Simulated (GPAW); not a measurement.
**Collinear magnetic orders of NaFeO2 with GPAW**

Does NaFeO2 prefer parallel or opposed moments, or none?

Main program and level: GPAW 26.7.0; LDA; plane waves with GPAW's PAW setups, scalar-relativistic.

The database entry behind the starting cell differs from later determinations by our own check (an axis about 1.0 % short against later determinations), so it need not match the best structure at ambient conditions.

### 1. The starting structure

It takes space group R-3m (No. 166, trigonal). The conventional cell has a = 3.019 Å, b = 3.019 Å, c = 15.934 Å, α = 90.00°, β = 90.00°, γ = 120.00°. Na has 6 O at 2.49 Å nearest. Fe has 6 O at 1.95 Å nearest. O has 3 Fe at 1.95 Å and 3 Na at 2.49 Å nearest. Farther neighbours and most contacts between anions are not listed.

### 2. Run 1 (ferro +)

Parallel moments need no larger cell; this start tests for a ferromagnetic state only.

Input file order1.py:

```python
import json
import numpy as np
from ase import Atoms
from ase.parallel import paropen, parprint
from gpaw import GPAW

atoms = Atoms(['Na', 'Fe', 'O', 'O'],
    cell=[[1.50936887, 0.87143452, 5.31135646],
         [-1.50936887, 0.87143452, 5.31135646],
         [0.0, -1.74286905, 5.31135646]],
    scaled_positions=[[0.0, 0.0, 0.0],
         [0.5, 0.5, 0.5],
         [0.778, 0.778, 0.778],
         [0.222, 0.222, 0.222]],
    pbc=True,
    magmoms=[0.0, 4.0, 0.0, 0.0])
atoms.calc = GPAW(mode={'name': 'pw', 'ecut': 700},
    xc='LDA',
    kpts={'size': (8, 8, 8), 'gamma': True},
    occupations={'name': 'fermi-dirac', 'width': 0.05},
    convergence={'density': 1e-05, 'energy': 1e-05},
    maxiter=200,
    symmetry={'tolerance': 1e-4},
    txt='order1.txt')
e = atoms.get_potential_energy(force_consistent=True)
res = {'free_energy': e, 'energy_sigma0': atoms.get_potential_energy(), 'fermi_energy': atoms.calc.get_fermi_level()}
res['moments'] = atoms.get_magnetic_moments().tolist()
res['total'] = atoms.get_magnetic_moment()
parprint('site moments (muB):', np.round(res['moments'], 3))
parprint(f"total moment: {res['total']:.3f} muB")
parprint(f'free energy: {e:.6f} eV')
atoms.calc.write('order1.gpw')
with paropen('results.json', 'w') as f:
    json.dump(res, f)
```

The run is started by

```sh
OMP_NUM_THREADS=1 mpirun -n 8 gpaw python order1.py > order1.log
```

The program printed:

```text
UserWarning: The angles between your unit-cell vectors are 31.3, 31.3 and 31.3 degrees.  Results may be wrong!  Please Niggli-reduce your unit-cell so that the angles are closer to 90 degrees:

  from ase.build import niggli_reduce
  niggli_reduce(atoms)

UserWarning: The angles between your unit-cell vectors are 31.3, 31.3 and 31.3 degrees.  Results may be wrong!  Please Niggli-reduce your unit-cell so that the angles are closer to 90 degrees:

  from ase.build import niggli_reduce
  niggli_reduce(atoms)

UserWarning: The angles between your unit-cell vectors are 31.3, 31.3 and 31.3 degrees.  Results may be wrong!  Please Niggli-reduce your unit-cell so that the angles are closer to 90 degrees:

  from ase.build import niggli_reduce
  niggli_reduce(atoms)

UserWarning: The angles between your unit-cell vectors are 31.3, 31.3 and 31.3 degrees.  Results may be wrong!  Please Niggli-reduce your unit-cell so that the angles are closer to 90 degrees:

  from ase.build import niggli_reduce
  niggli_reduce(atoms)

UserWarning: The angles between your unit-cell vectors are 31.3, 31.3 and 31.3 degrees.  Results may be wrong!  Please Niggli-reduce your unit-cell so that the angles are closer to 90 degrees:

  from ase.build import niggli_reduce
  niggli_reduce(atoms)

UserWarning: The angles between your unit-cell vectors are 31.3, 31.3 and 31.3 degrees.  Results may be wrong!  Please Niggli-reduce your unit-cell so that the angles are closer to 90 degrees:

  from ase.build import niggli_reduce
  niggli_reduce(atoms)

UserWarning: The angles between your unit-cell vectors are 31.3, 31.3 and 31.3 degrees.  Results may be wrong!  Please Niggli-reduce your unit-cell so that the angles are closer to 90 degrees:

  from ase.build import niggli_reduce
  niggli_reduce(atoms)

UserWarning: The angles between your unit-cell vectors are 31.3, 31.3 and 31.3 degrees.  Results may be wrong!  Please Niggli-reduce your unit-cell so that the angles are closer to 90 degrees:

  from ase.build import niggli_reduce
  niggli_reduce(atoms)

site moments (muB): [-0.001  0.908  0.018  0.018]
total moment: 1.000 muB
free energy: -29.063733 eV

--- order1.txt ---
Input parameters:
  mode=PW(ecut=700),
  convergence={'density': 1e-05, 'energy': 1e-05},
  kpts=MonkhorstPack(size=(8, 8, 8), gamma=True),
  maxiter=200,
  occupations=Occupations(name='fermi-dirac', width=0.05),
  symmetry=Symmetry(tolerance=0.0001),
  xc=XC(name='LDA')

Diagonalizing LCAO Hamiltonian
Converting LCAO to pw mode

       O

       Fe

       O

       Na

Atoms  # Å, Bohr magnetons
|   | symbol |        x |         y |         z |    initial magnetic moments |
|---|--------|----------|-----------|-----------|-----------------------------|
| 0 |     Na | 0.000000 |  0.000000 |  0.000000 | ( 0.0000,  0.0000,  0.0000) |
| 1 |     Fe | 0.000000 | -0.000000 |  7.967035 | ( 0.0000,  0.0000,  4.0000) |
| 2 |      O | 0.000000 | -0.000000 | 12.396706 | ( 0.0000,  0.0000,  0.0000) |
| 3 |      O | 0.000000 | -0.000000 |  3.537363 | ( 0.0000,  0.0000,  0.0000) |

Unit cell  # Å
| periodic |         x |         y |        z |  lengths |    angles |
|----------|-----------|-----------|----------|----------|-----------|
|      yes |  1.509369 |  0.871435 | 5.311356 | 5.590000 | 31.330000 |
|      yes | -1.509369 |  0.871435 | 5.311356 | 5.590000 | 31.330000 |
|      yes |  0.000000 | -1.742869 | 5.311356 | 5.590000 | 31.330000 |

Number of symmetries: 12

BZ-sampling:
  Number of BZ points: 512
  Number of IBZ points: 65

  Monkhorst-Pack size: [8, 8, 8]
  Monkhorst-Pack shift: [0.0625, 0.0625, 0.0625]

K-points  # in reciprocal-cell coordinates
|     |                                coordinates |     weight |
|-----|--------------------------------------------|------------|
|   0 | (  0.00000000,   0.00000000,   0.00000000) | 0.00195312 |
|   1 | (  0.12500000,   0.00000000,  -0.12500000) | 0.01171875 |
|   2 | (  0.12500000,   0.00000000,   0.00000000) | 0.01171875 |
|   3 | (  0.12500000,   0.12500000,  -0.12500000) | 0.01171875 |
|   4 | (  0.12500000,   0.12500000,   0.00000000) | 0.01171875 |
|   5 | (  0.12500000,   0.12500000,   0.12500000) | 0.00390625 |
|   6 | (  0.25000000,  -0.12500000,  -0.12500000) | 0.01171875 |
|   7 | (  0.25000000,   0.00000000,  -0.25000000) | 0.01171875 |
|   8 | (  0.25000000,   0.00000000,  -0.12500000) | 0.02343750 |
|   9 | (  0.25000000,   0.00000000,   0.00000000) | 0.01171875 |
| ... |                                            |            |
|  64 | (  0.50000000,   0.50000000,   0.50000000) | 0.00195312 |

Plane wave coefficients: 1802
Cutoff: 700.0 eV

Spin-components: 2 (collinear spins)
Bands:           23
Projectors:      21
Spin-degeneracy: 1
Datatype:        complex128

Parallelization:
  kpt:    8
  domain: 1
  band:   1

Density:
  Valence electrons: 27.0
  Components: 2
  Grid points: [35 35 35]
  Charge: 0.0  # |e|

Potential:
  Grid points: [35 35 35]

species:
  Na:
    name:    Sodium
    Z:       11.0
    valence: 7
    core:    4
    charge:  0.0  # [|e|]
    compensation charges:
      type: gauss
      rc: 0.37  # [Å]
      lmax: 2
    cutoffs:
      filter: 2.17  # [Å]
      core: 2.59  # [Å]
    projectors
    | kind |    occ | energy [eV] | rcut [Å] |
    |------|--------|-------------|----------|
    |   3s |  1.000 |      -2.819 |    1.201 |
    |   2p |  6.000 |     -28.826 |    1.217 |
    |   3p |  0.000 |      -0.774 |    1.217 |
    |    s |        |      24.392 |    1.201 |
    |    d |        |       0.000 |    1.238 |

    Using partial waves for Na as LCAO basis

  Fe:
    name:    Iron
    Z:       26.0
    valence: 8
    core:    18
    charge:  0.0  # [|e|]
    compensation charges:
      type: gauss
      rc: 0.33  # [Å]
      lmax: 2
    cutoffs:
      filter: 2.06  # [Å]
      core: 2.67  # [Å]
    projectors
    | kind |    occ | energy [eV] | rcut [Å] |
    |------|--------|-------------|----------|
    |   4s |  2.000 |      -5.481 |    1.164 |
    |   4p |  0.000 |      -1.431 |    1.058 |
    |   3d |  6.000 |      -7.753 |    1.058 |
    |    s |        |      21.730 |    1.164 |
    |    p |        |      25.780 |    1.058 |
    |    d |        |      19.459 |    1.058 |

    Using partial waves for Fe as LCAO basis

  O:
    name:    Oxygen
    Z:       8.0
    valence: 6
    core:    2
    charge:  0.0  # [|e|]
    compensation charges:
      type: gauss
      rc: 0.21  # [Å]
      lmax: 2
    cutoffs:
      filter: 1.17  # [Å]
      core: 0.83  # [Å]
    projectors
    | kind |    occ | energy [eV] | rcut [Å] |
    |------|--------|-------------|----------|
    |   2s |  2.000 |     -23.752 |    0.688 |
    |   2p |  4.000 |      -9.195 |    0.598 |
    |    s |        |       3.459 |    0.688 |
    |    p |        |      18.016 |    0.598 |
    |    d |        |       0.000 |    0.619 |

    Using partial waves for O as LCAO basis

Reference energy: -43012.464052  # eV

eigensolver:
  PPCG
  Converge bands: occupied
  niter=2

density mixing:
  MSR1-Mixer
  Pratt-step length: 0.05
  Maximum mixing coefficient: 0.75
  Old densities: 10
  SVD Regularization: 0.005
  Good broyden scale: 1.0
  Trust region scale: 1.0
  Backstep threshold: 4.0
  History deletion threshold: 6.0
  Fourier metric: weight=20.0, sigma=0.015

occupation numbers:
  Fermi-Dirac:
    width: 0.0500  # eV

poisson solver:
  ecut: 5600.0  # eV

xc functional:
  name: None

convergence criteria:
- Maximum integral of absolute [dens]ity change: 1e-05 electrons / valence electron
- Maximum [total energy] change in last 3 cyles: 1e-05 eV / valence electron
- Maximum integral of absolute [eigenst]ate change: 4e-08 eV^2 / valence electron
maximum number of iterations: 200

SCF iterations
|iter     |      energy | eigst |  dens |  magmom |
|---------|-------------|-------|-------|---------|
|iter:   1|       0s |  -30.964534 | +0.04 |       |  +4.0085|
|iter:   2|       4s |  -29.992393 | -1.57 | -0.78 |  +4.0508|
|iter:   3|       7s |  -28.673000 | -0.95 | -0.86 |  +4.1379|
|iter:   4|      11s |  -28.529110 | -1.60 | -1.04 |  +3.9032|
|iter:   5|      14s |  -28.601156 | -2.31 | -1.28 |  +3.5722|
|iter:   6|      17s |  -28.646669 | -2.07 | -1.36 |  +3.0900|
|iter:   7|      21s |  -28.731112 | -2.96 | -1.72 |  +2.6115|
|iter:   8|      24s |  -28.950096 | -1.84 | -1.42 |  +1.6169|
|iter:   9|      28s |  -29.064626 | -2.12 | -1.43 |  +1.5393|
|iter:  10|      31s |  -28.907718 | -2.90 | -1.37 |  +2.1022|
[... 25 iterations left out ...]
|iter:  36|     121s |  -29.045166 | -1.48 | -1.35 |  +1.1280|
|iter:  37|     124s |  -29.042894 | -3.00 | -2.01 |  +0.7594|
|iter:  38|     128s |  -29.048472 | -3.02 | -1.93 |  +1.0824|
|iter:  39|     131s |  -29.049690 | -3.85 | -2.36 |  +0.9811|
|iter:  40|     135s |  -29.049783 | -5.50 | -3.00 |  +0.9867|
|iter:  41|     138s |  -29.049835c| -5.81 | -3.23 |  +0.9983|
|iter:  42|     141s |  -29.049831c| -6.86 | -3.96 |  +0.9996|
|iter:  43|     143s |  -29.049832c| -7.65c| -4.58 |  +0.9998|
|iter:  44|     145s |  -29.049831c| -8.00c| -4.98 |  +0.9999|
|iter:  45|     147s |  -29.049832c| -8.44c| -5.46c|  +0.9998|

Converged in 45 steps
Energy contributions relative to reference atoms: (reference = -43012.464052)

Energy contributions:
  Kinetic:          15.733649
  Coulomb:         -16.372102
  Zero:              0.493653
  External:          0.000000
  Xc:              -28.891129
  Entropy:          -0.027804
  Spinorbit:         0.000000
  ----------------------------
  Free energy:     -29.063733
  Extrapolated:    -29.049832

dipole moment: (-0.000000, 0.000000, -15.005267)  # |e|*Ang

Total magnetic moment: (0.000000, 0.000000, 0.999845)

Local magnetic moments
|        x |        y |         z |
|----------|----------|-----------|
| 0.000000 | 0.000000 | -0.000681 |  # Na   0
| 0.000000 | 0.000000 |  0.908177 |  # Fe   1
| 0.000000 | 0.000000 |  0.018299 |  # O    2
| 0.000000 | 0.000000 |  0.018299 |  # O    3

Fermi level: 5.840
Eigenvalues  # (at kpt = [0.000, 0.000, 0.000])
| band index |      eig [eV] | occ [0-1] |      eig [eV] | occ [0-1] |
|------------|---------------|-----------|---------------|-----------|
|          0 |       -18.401 |     1.000 |       -18.401 |     1.000 |
|        ... |               |           |               |           |
|          6 |        -0.412 |     1.000 |        -0.164 |     1.000 |
|          7 |        -0.412 |     1.000 |        -0.164 |     1.000 |
|          8 |         2.714 |     1.000 |         2.789 |     1.000 |
|          9 |         3.018 |     1.000 |         3.059 |     1.000 |
|         10 |         3.018 |     1.000 |         3.059 |     1.000 |
|         11 |         4.259 |     1.000 |         5.129 |     1.000 |
|         12 |         4.268 |     1.000 |         5.134 |     1.000 |
|         13 |         5.437 |     1.000 |         6.345 |     0.000 |
|         14 |         7.605 |     0.000 |         7.667 |     0.000 |
|         15 |         7.721 |     0.000 |         8.239 |     0.000 |
|         16 |         7.722 |     0.000 |         8.240 |     0.000 |
|         17 |        12.449 |     0.000 |        12.559 |     0.000 |
|         18 |        13.802 |     0.000 |        14.537 |     0.000 |
|         19 |        13.802 |     0.000 |        14.537 |     0.000 |
|         20 |        14.059 |     0.000 |        14.615 |     0.000 |
|        ... |               |           |               |           |
|         22 |        20.592 |     0.000 |        20.638 |     0.000 |

No gap
No difference between direct/indirect transitions
```

Wall time 2.6 min (8 MPI ranks of Arm Neoverse V1, shared host); peak memory 2.2 GiB; 21 min of CPU time.

The program warns that the cell vectors are strongly skewed. A reduced cell would be the safer input.

Spin moment in the augmentation sphere by atom:

```tsv
atom	spin moment in the augmentation sphere (μB)
Na1	-0.001
Fe2	0.908
O3	0.018
O4	0.018
```

This step gave:

- magnetization: 0.9998 μB
- final state: ferromagnetic

After 45 cycles the largest moment stands at 0.908 μB.

(Part 1 of 2 ends here.)

[Logs and program files are shortened in this print: banners, set-up blocks, solver, clock and traceback lines can be left out without a mark of their own.]

[Logs are printed without paths, hosts, clocks, repeated set-up lines and the standing remarks that a program may print on its own settings, such as how far it seeks lower states.]

[Hosts, paths, dates, database ids (printed as entryN), source tags and the programs' standing remarks are cut or masked in the printed files.]

[Where a cell is said to come from a database of computed structures, the database is the Materials Project.]
